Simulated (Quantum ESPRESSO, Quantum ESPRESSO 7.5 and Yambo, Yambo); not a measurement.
# Quasiparticle gap of InSe (GaSe-type monolayer) in Yambo

Wanted: ground state, empty states, screening and self-energy for InSe (GaSe-type monolayer).

Program: Quantum ESPRESSO 7.5 and Yambo 5.3.0. Level of theory: PBE and many-body steps on it, plane waves. Results are calculated unless marked as measured.

**What was measured.**

- Gap 2.84 ± 0.05 eV: optical, A exciton (c-v at Gamma) from PL; photoluminescence; 300 K; monolayer (exfoliated monolayer) (“Indirect to direct gap crossover in two-dimensional InSe revealed by ARPES”, 2019, arxiv:1901.06943).

### 1. Set-up

The cell holds 4 atoms: 2 In and 2 Se. Its edges and angles: a = 4.088 Å, b = 4.088 Å, c = 19.000 Å, α = 90.0°, β = 90.0°, γ = 120.0°. Vacuum lies along c.

The structure was relaxed with PBE. The runs that relaxed it are not among those shown.

### 2. Ground state

This step: Quantum ESPRESSO 7.5; DFT, PBE, plane waves, norm-conserving pseudopotentials.

The ground-state density comes first.

Input file pw.in:

```
&control
  calculation = 'scf'
  prefix = 'x'
  outdir = 'o'
  pseudo_dir = 'pseudo'
/
&system
  ibrav = 0
  nat = 4
  ntyp = 2
  ecutwfc = 104.0
  nbnd = 51
  force_symmorphic = .true.
/
&electrons
  conv_thr = 1e-10
  electron_maxstep = 80
  mixing_beta = 0.5
/
ATOMIC_SPECIES
  In 114.82 In.upf
  Se 78.971 Se.upf
CELL_PARAMETERS angstrom
  4.0881430588 -0.0000000002 0.0000000000
  -2.0440715292 3.5404357433 0.0000000000
  0.0000000000 0.0000000000 19.0000000000
ATOMIC_POSITIONS crystal
  In 0.3333333333 0.6666666667 0.5743530477
  In 0.3333333333 0.6666666667 0.4256469523
  Se 0.6666666667 0.3333333333 0.6413632745
  Se 0.6666666667 0.3333333333 0.3586367255
K_POINTS automatic
  9 9 1 0 0 0
```

Command:

```console
$ OMP_NUM_THREADS=1 mpirun -n 8 pw.x -nk 8 -in pw.in > pw.out
```

The program printed:

```text
Program PWSCF v.7.5 starts

     This program is part of the open-source Quantum ESPRESSO suite
     for quantum simulation of materials; please cite
         "P. Giannozzi et al., J. Phys.:Condens. Matter 21 395502 (2009);
         "P. Giannozzi et al., J. Phys.:Condens. Matter 29 465901 (2017);
         "P. Giannozzi et al., J. Chem. Phys. 152 154105 (2020);
     in publications or presentations arising from this work. More details at
     Message from routine setup:
     using ibrav=0 with symmetry is DISCOURAGED, use correct ibrav instead

     G-vector sticks info

     bravais-lattice index     =            0
     lattice parameter (alat)  =       7.7255  a.u.
     unit-cell volume          =    1855.8078 (a.u.)^3
     number of atoms/cell      =            4
     number of atomic types    =            2
     number of electrons       =        90.00
     number of Kohn-Sham states=           51
     kinetic-energy cutoff     =     104.0000  Ry
     charge density cutoff     =     416.0000  Ry
     scf convergence threshold =      1.0E-10
     mixing beta               =       0.5000
     number of iterations used =            8  plain     mixing
     Exchange-correlation= PBE
                           (   1   4   3   4   0   0   0)

     celldm(1)=   7.725471  celldm(2)=   0.000000  celldm(3)=   0.000000
     celldm(4)=   0.000000  celldm(5)=   0.000000  celldm(6)=   0.000000

     crystal axes: (cart. coord. in units of alat)
               a(1) = (   1.000000  -0.000000   0.000000 )
               a(2) = (  -0.500000   0.866025   0.000000 )
               a(3) = (   0.000000   0.000000   4.647587 )

     reciprocal axes: (cart. coord. in units 2 pi/alat)
               b(1) = (  1.000000  0.577350 -0.000000 )
               b(2) = (  0.000000  1.154701 -0.000000 )
               b(3) = ( -0.000000 -0.000000  0.215165 )
     Pseudo is Norm-conserving + core correction, Zval = 21.0
     Generated using ONCVPSP code by D. R. Hamann
     Using radial grid of 1964 points,  6 beta functions with:
     Pseudo is Norm-conserving + core correction, Zval = 24.0
     Generated using ONCVPSP code by D. R. Hamann
     Using radial grid of 1214 points,  6 beta functions with:
     In               21.00   114.82000     In( 1.00)
     Se               24.00    78.97100     Se( 1.00)

     12 Sym. Ops. (no inversion) found

   Cartesian axes

     site n.     atom                  positions (alat units)
         1        In     tau(   1) = (  -0.0000000   0.5773503   2.6693557  )
         2        In     tau(   2) = (  -0.0000000   0.5773503   1.9782312  )
         3        Se     tau(   3) = (   0.5000000   0.2886751   2.9807915  )
         4        Se     tau(   4) = (   0.5000000   0.2886751   1.6667953  )

     number of k points=    12
                       cart. coord. in units 2pi/alat
        k(    1) = (   0.0000000   0.0000000   0.0000000), wk =   0.0246914
        k(    2) = (   0.0000000   0.1283001   0.0000000), wk =   0.1481481
        k(    3) = (   0.0000000   0.2566001   0.0000000), wk =   0.1481481
        k(    4) = (   0.0000000   0.3849002   0.0000000), wk =   0.1481481
        k(    5) = (   0.0000000   0.5132002   0.0000000), wk =   0.1481481
        k(    6) = (   0.1111111   0.1924501   0.0000000), wk =   0.1481481
        k(    7) = (   0.1111111   0.3207501   0.0000000), wk =   0.2962963
        k(    8) = (   0.1111111   0.4490502   0.0000000), wk =   0.2962963
        k(    9) = (   0.1111111   0.5773503   0.0000000), wk =   0.1481481
        k(   10) = (   0.2222222   0.3849002   0.0000000), wk =   0.1481481
        k(   11) = (   0.2222222   0.5132002   0.0000000), wk =   0.2962963
        k(   12) = (   0.3333333   0.5773503   0.0000000), wk =   0.0493827

     Dense  grid:   265847 G-vectors     FFT dimensions: (  54,  54, 240)

     Initial potential from superposition of free atoms

     starting charge      89.9921, renormalised to      90.0000
     Starting wfcs are   52 randomized atomic wfcs

     per-process dynamical memory:   233.4 Mb

     Self-consistent Calculation

     iteration #  1     ecut=   104.00 Ry     beta= 0.50

     Threshold (ethr) on eigenvalues was too large:
     Diagonalizing with lowered threshold

     total energy              =   -2150.93649451 Ry
     estimated scf accuracy    <       0.14787871 Ry

     iteration #  2     ecut=   104.00 Ry     beta= 0.50

     total energy              =   -2150.94911324 Ry
     estimated scf accuracy    <       0.15463324 Ry

     iteration #  3     ecut=   104.00 Ry     beta= 0.50

     total energy              =   -2150.98030842 Ry
     estimated scf accuracy    <       0.01341324 Ry

     iteration #  4     ecut=   104.00 Ry     beta= 0.50

     total energy              =   -2150.98188416 Ry
     estimated scf accuracy    <       0.00077389 Ry

     iteration #  5     ecut=   104.00 Ry     beta= 0.50

     total energy              =   -2150.98194049 Ry
     estimated scf accuracy    <       0.00005490 Ry

     iteration #  6     ecut=   104.00 Ry     beta= 0.50

     total energy              =   -2150.98194999 Ry
     estimated scf accuracy    <       0.00000209 Ry

     iteration #  7     ecut=   104.00 Ry     beta= 0.50

     total energy              =   -2150.98195034 Ry
     estimated scf accuracy    <       0.00000022 Ry

     iteration #  8     ecut=   104.00 Ry     beta= 0.50

     total energy              =   -2150.98195041 Ry
     estimated scf accuracy    <       0.00000003 Ry

     iteration #  9     ecut=   104.00 Ry     beta= 0.50

     total energy              =   -2150.98195041 Ry
     estimated scf accuracy    <          5.9E-10 Ry

     iteration # 10     ecut=   104.00 Ry     beta= 0.50

     total energy              =   -2150.98195041 Ry
     estimated scf accuracy    <          1.6E-10 Ry

     iteration # 11     ecut=   104.00 Ry     beta= 0.50

     End of self-consistent calculation

          k = 0.0000 0.0000 0.0000 ( 33321 PWs)   bands (ev):

  -206.9682-206.9682-146.4599-146.4599-146.4599-146.4599-146.4154-146.4154
  -114.6454-114.6441 -73.1301 -73.1301 -73.1285 -73.1285 -73.1046 -73.0846
   -46.6416 -46.6416 -46.6416 -46.6416 -46.5982 -46.5982 -46.5982 -46.5982
   -46.5832 -46.5832 -13.9581 -13.7851 -13.7851 -13.7085 -13.7085 -13.7018
   -13.7018 -13.5410 -13.5410 -13.5069 -12.3680 -12.2495  -5.1580  -2.9112
    -0.4973  -0.4973  -0.4250  -0.4250   0.0337   1.4910   2.7064   4.9689
     4.9689   5.1706   5.5592

          k = 0.0000 0.1283 0.0000 ( 33301 PWs)   bands (ev):

  -206.9682-206.9682-146.4599-146.4599-146.4599-146.4599-146.4154-146.4154
  -114.6454-114.6441 -73.1301 -73.1301 -73.1286 -73.1285 -73.1046 -73.0846
   -46.6416 -46.6416 -46.6416 -46.6416 -46.5983 -46.5983 -46.5982 -46.5982
   -46.5832 -46.5832 -13.9575 -13.8186 -13.7837 -13.7472 -13.7046 -13.7011
   -13.6964 -13.5634 -13.5419 -13.4744 -12.2579 -12.1451  -5.1076  -2.9722
    -1.1195  -0.9972  -0.6378  -0.5494   0.0975   2.0506   3.2708   4.3874
     5.0875   5.3350   5.5108

          k = 0.0000 0.2566 0.0000 ( 33270 PWs)   bands (ev):

  -206.9682-206.9682-146.4599-146.4599-146.4599-146.4599-146.4154-146.4154
  -114.6454-114.6441 -73.1301 -73.1301 -73.1286 -73.1286 -73.1046 -73.0846
   -46.6416 -46.6416 -46.6415 -46.6415 -46.5983 -46.5983 -46.5982 -46.5982
   -46.5831 -46.5831 -13.9665 -13.8797 -13.8295 -13.7819 -13.7115 -13.6823
   -13.6807 -13.5807 -13.5441 -13.4364 -11.9767 -11.8775  -5.0329  -3.3576
    -2.0365  -1.5669  -0.9571  -0.8354   0.0525   2.6078   3.0993   4.6212
     4.9705   5.2614   5.7235

          k = 0.0000 0.3849 0.0000 ( 33214 PWs)   bands (ev):

     [... further k-points ...]

     highest occupied, lowest unoccupied level (ev):     0.0975    1.4910

!    total energy              =   -2150.98195041 Ry
     estimated scf accuracy    <          4.6E-11 Ry

     The total energy is the sum of the following terms:
     one-electron contribution =   -6037.24062390 Ry
     hartree contribution      =    2941.32509888 Ry
     xc contribution           =    -227.59278982 Ry
     ewald contribution        =    1172.52636443 Ry

     convergence has been achieved in  11 iterations

     XML data file, charge density, pseudopotentials, collected wavefunctions

=------------------------------------------------------------------------------=
   JOB DONE.
=------------------------------------------------------------------------------=
```

Run time: 85 s. Hardware: 8 MPI ranks of Arm Neoverse V2, shared host; peak memory 2.9 GiB; 11 min of CPU time.

Numbers from this step:

* total energy: -29265.6003 eV
* gap: 1.393 eV
* k of the valence top: 0, 0.1111, 0
* k of the conduction bottom: 0, 0, 0
* least direct gap: 1.457 eV

The gap is indirect, with the least direct gap 0.06 eV higher.

### 3. Bands along the symmetry lines

Levels along a band path, at the cheap level, show where the edges lie and whether the meshes to come will hold them.

Input file pw.in:

```
&control
  calculation = 'bands'
  prefix = 'x'
  outdir = 'o'
  pseudo_dir = 'pseudo'
/
&system
  ibrav = 0
  nat = 4
  ntyp = 2
  ecutwfc = 104.0
  nbnd = 51
  force_symmorphic = .true.
/
&electrons
  conv_thr = 1e-9
  electron_maxstep = 80
  diago_full_acc = .true.
  diago_thr_init = 5e-6
/
ATOMIC_SPECIES
  In 114.82 In.upf
  Se 78.971 Se.upf
CELL_PARAMETERS angstrom
  4.0881430588 -0.0000000002 0.0000000000
  -2.0440715292 3.5404357433 0.0000000000
  0.0000000000 0.0000000000 19.0000000000
ATOMIC_POSITIONS crystal
  In 0.3333333333 0.6666666667 0.5743530477
  In 0.3333333333 0.6666666667 0.4256469523
  Se 0.6666666667 0.3333333333 0.6413632745
  Se 0.6666666667 0.3333333333 0.3586367255
K_POINTS crystal
  25
  0.00000000 0.00000000 0.00000000 1
  0.06250000 0.00000000 0.00000000 1
  0.12500000 0.00000000 0.00000000 1
  0.18750000 0.00000000 0.00000000 1
  0.25000000 0.00000000 0.00000000 1
  0.31250000 0.00000000 0.00000000 1
  0.37500000 0.00000000 0.00000000 1
  0.43750000 0.00000000 0.00000000 1
  0.50000000 0.00000000 0.00000000 1
  0.47916667 0.04166667 0.00000000 1
  0.45833333 0.08333333 0.00000000 1
  0.43750000 0.12500000 0.00000000 1
  0.41666666 0.16666666 0.00000000 1
  0.39583333 0.20833333 0.00000000 1
  0.37500000 0.25000000 0.00000000 1
  0.35416666 0.29166666 0.00000000 1
  0.33333333 0.33333333 0.00000000 1
  0.29166666 0.29166666 0.00000000 1
  0.25000000 0.25000000 0.00000000 1
  0.20833333 0.20833333 0.00000000 1
  0.16666666 0.16666666 0.00000000 1
  0.12500000 0.12500000 0.00000000 1
  0.08333333 0.08333333 0.00000000 1
  0.04166667 0.04166667 0.00000000 1
  0.00000000 0.00000000 0.00000000 1
```

The program printed:

```text
[banner, memory and clock lines left out]
Program PWSCF v.7.5 starts

     Atomic positions and unit cell read from directory:
     o/x.save/

     Message from routine setup:
     using ibrav=0 with symmetry is DISCOURAGED, use correct ibrav instead

     G-vector sticks info

     bravais-lattice index     =            0
     lattice parameter (alat)  =       7.7255  a.u.
     unit-cell volume          =    1855.8078 (a.u.)^3
     number of atoms/cell      =            4
     number of atomic types    =            2
     number of electrons       =        90.00
     number of Kohn-Sham states=           51
     kinetic-energy cutoff     =     104.0000  Ry
     charge density cutoff     =     416.0000  Ry
     Exchange-correlation= PBE
                           (   1   4   3   4   0   0   0)

     celldm(1)=   7.725471  celldm(2)=   0.000000  celldm(3)=   0.000000
     celldm(4)=   0.000000  celldm(5)=   0.000000  celldm(6)=   0.000000

     crystal axes: (cart. coord. in units of alat)
               a(1) = (   1.000000  -0.000000   0.000000 )
               a(2) = (  -0.500000   0.866025   0.000000 )
               a(3) = (   0.000000   0.000000   4.647587 )

     reciprocal axes: (cart. coord. in units 2 pi/alat)
               b(1) = (  1.000000  0.577350 -0.000000 )
               b(2) = (  0.000000  1.154701 -0.000000 )
               b(3) = ( -0.000000 -0.000000  0.215165 )
     Pseudo is Norm-conserving + core correction, Zval = 21.0
     Generated using ONCVPSP code by D. R. Hamann
     Using radial grid of 1964 points,  6 beta functions with:
     Pseudo is Norm-conserving + core correction, Zval = 24.0
     Generated using ONCVPSP code by D. R. Hamann
     Using radial grid of 1214 points,  6 beta functions with:
     In               21.00   114.82000     In( 1.00)
     Se               24.00    78.97100     Se( 1.00)

     12 Sym. Ops. (no inversion) found

   Cartesian axes

     site n.     atom                  positions (alat units)
         1        In     tau(   1) = (  -0.0000000   0.5773503   2.6693557  )
         2        In     tau(   2) = (  -0.0000000   0.5773503   1.9782312  )
         3        Se     tau(   3) = (   0.5000000   0.2886751   2.9807915  )
         4        Se     tau(   4) = (   0.5000000   0.2886751   1.6667953  )

     number of k points=    25
                       cart. coord. in units 2pi/alat
        k(    1) = (   0.0000000   0.0000000   0.0000000), wk =   0.0800000
        k(    2) = (   0.0625000   0.0360844   0.0000000), wk =   0.0800000
        k(    3) = (   0.1250000   0.0721688   0.0000000), wk =   0.0800000
[...]
[... 13 further rows ...]
        k(   24) = (   0.0416667   0.0721688   0.0000000), wk =   0.0800000
        k(   25) = (   0.0000000   0.0000000   0.0000000), wk =   0.0800000

     Dense  grid:   265847 G-vectors     FFT dimensions: (  54,  54, 240)

     The potential is recalculated from file :
     o/x.save/charge-density

     Starting wfcs are   52 randomized atomic wfcs

     Band Structure Calculation

     End of band structure calculation

          k = 0.0000 0.0000 0.0000 ( 33321 PWs)   bands (ev):

  -206.9681-206.9681-146.4599-146.4599-146.4599-146.4599-146.4154-146.4154
  -114.6453-114.6441 -73.1300 -73.1300 -73.1285 -73.1285 -73.1046 -73.0845
   -46.6416 -46.6416 -46.6416 -46.6416 -46.5982 -46.5982 -46.5982 -46.5982
   -46.5832 -46.5832 -13.9580 -13.7851 -13.7851 -13.7084 -13.7084 -13.7017
   -13.7017 -13.5410 -13.5410 -13.5068 -12.3680 -12.2495  -5.1579  -2.9112
[...]
4.9689   5.1706   5.5592

          k = 0.0625 0.0361 0.0000 ( 33331 PWs)   bands (ev):

  -206.9681-206.9681-146.4599-146.4599-146.4599-146.4599-146.4154-146.4154
  -114.6453-114.6441 -73.1300 -73.1300 -73.1285 -73.1285 -73.1046 -73.0845
[...]
5.0109   5.2358   5.5719

          k = 0.1250 0.0722 0.0000 ( 33305 PWs)   bands (ev):

  -206.9681-206.9681-146.4599-146.4599-146.4599-146.4599-146.4154-146.4154
  -114.6453-114.6441 -73.1300 -73.1300 -73.1285 -73.1285 -73.1046 -73.0845
[...]
5.1127   5.3710   5.4586

[...]
k = 0.0417 0.0722 0.0000 ( 33321 PWs)   bands (ev):

  -206.9681-206.9681-146.4599-146.4599-146.4599-146.4599-146.4154-146.4154
  -114.6453-114.6441 -73.1300 -73.1300 -73.1285 -73.1285 -73.1046 -73.0845
[...]
5.0234   5.2530   5.5719

          k = 0.0000 0.0000 0.0000 ( 33321 PWs)   bands (ev):

  -206.9681-206.9681-146.4599-146.4599-146.4599-146.4599-146.4154-146.4154
  -114.6453-114.6441 -73.1300 -73.1300 -73.1285 -73.1285 -73.1046 -73.0845
[...]
-13.7017 -13.5410 -13.5410 -13.5068 -12.3680 -12.2495  -5.1579  -2.9112
    -0.4973  -0.4973  -0.4250  -0.4250   0.0337   1.4910   2.7064   4.9689
     4.9689   5.1706   5.5592

     XML data file, pseudopotentials, collected wavefunctions
```

Run time: 38 s. Hardware: 8 MPI ranks; peak memory 2.5 GiB.

Numbers from this step:

- gap: 1.386 eV
- k of the valence top: 0.0833, 0.0833, 0
- k of the conduction bottom: 0, 0, 0
- least direct gap: 1.457 eV

The gap is 1.386 eV, −0.008 eV from the run before at this level.

Electronic bands along the path, in eV, zero at the top of the highest filled band:

```tsv
point	band 42	band 43	band 44	band 45	band 46	band 47	band 48	band 49
Γ	-0.60	-0.53	-0.53	-0.07	1.39	2.60	4.86	4.86
halfway	-1.72	-1.15	-1.02	-0.10	2.54	2.82	4.64	4.75
M	-1.59	-1.54	-1.42	-0.92	2.16	2.26	4.16	4.45
halfway	-2.21	-1.89	-1.36	-0.94	2.66	2.66	4.27	4.78
K	-2.74	-1.73	-1.28	-1.08	2.59	2.94	4.01	5.05
halfway	-1.65	-1.65	-1.44	-0.15	2.83	3.25	4.20	5.04
Γ	-0.60	-0.53	-0.53	-0.07	1.39	2.60	4.86	4.86
```

(Continued in part 2 of 3.)

[Paths, hosts, dates, memory and timing lines, banners, echoed tables and standing remarks are left out of the program output.]

[Logs are printed without paths, hosts, clocks, repeated set-up lines and the standing remarks that a program may print on its own settings, such as how far it seeks lower states.]

[Runs of the session that timed out or met a known fault of the program may be left out.]

[Hosts, paths, dates, database ids (printed as entryN), source tags and the programs' standing remarks are cut or masked in the printed files.]
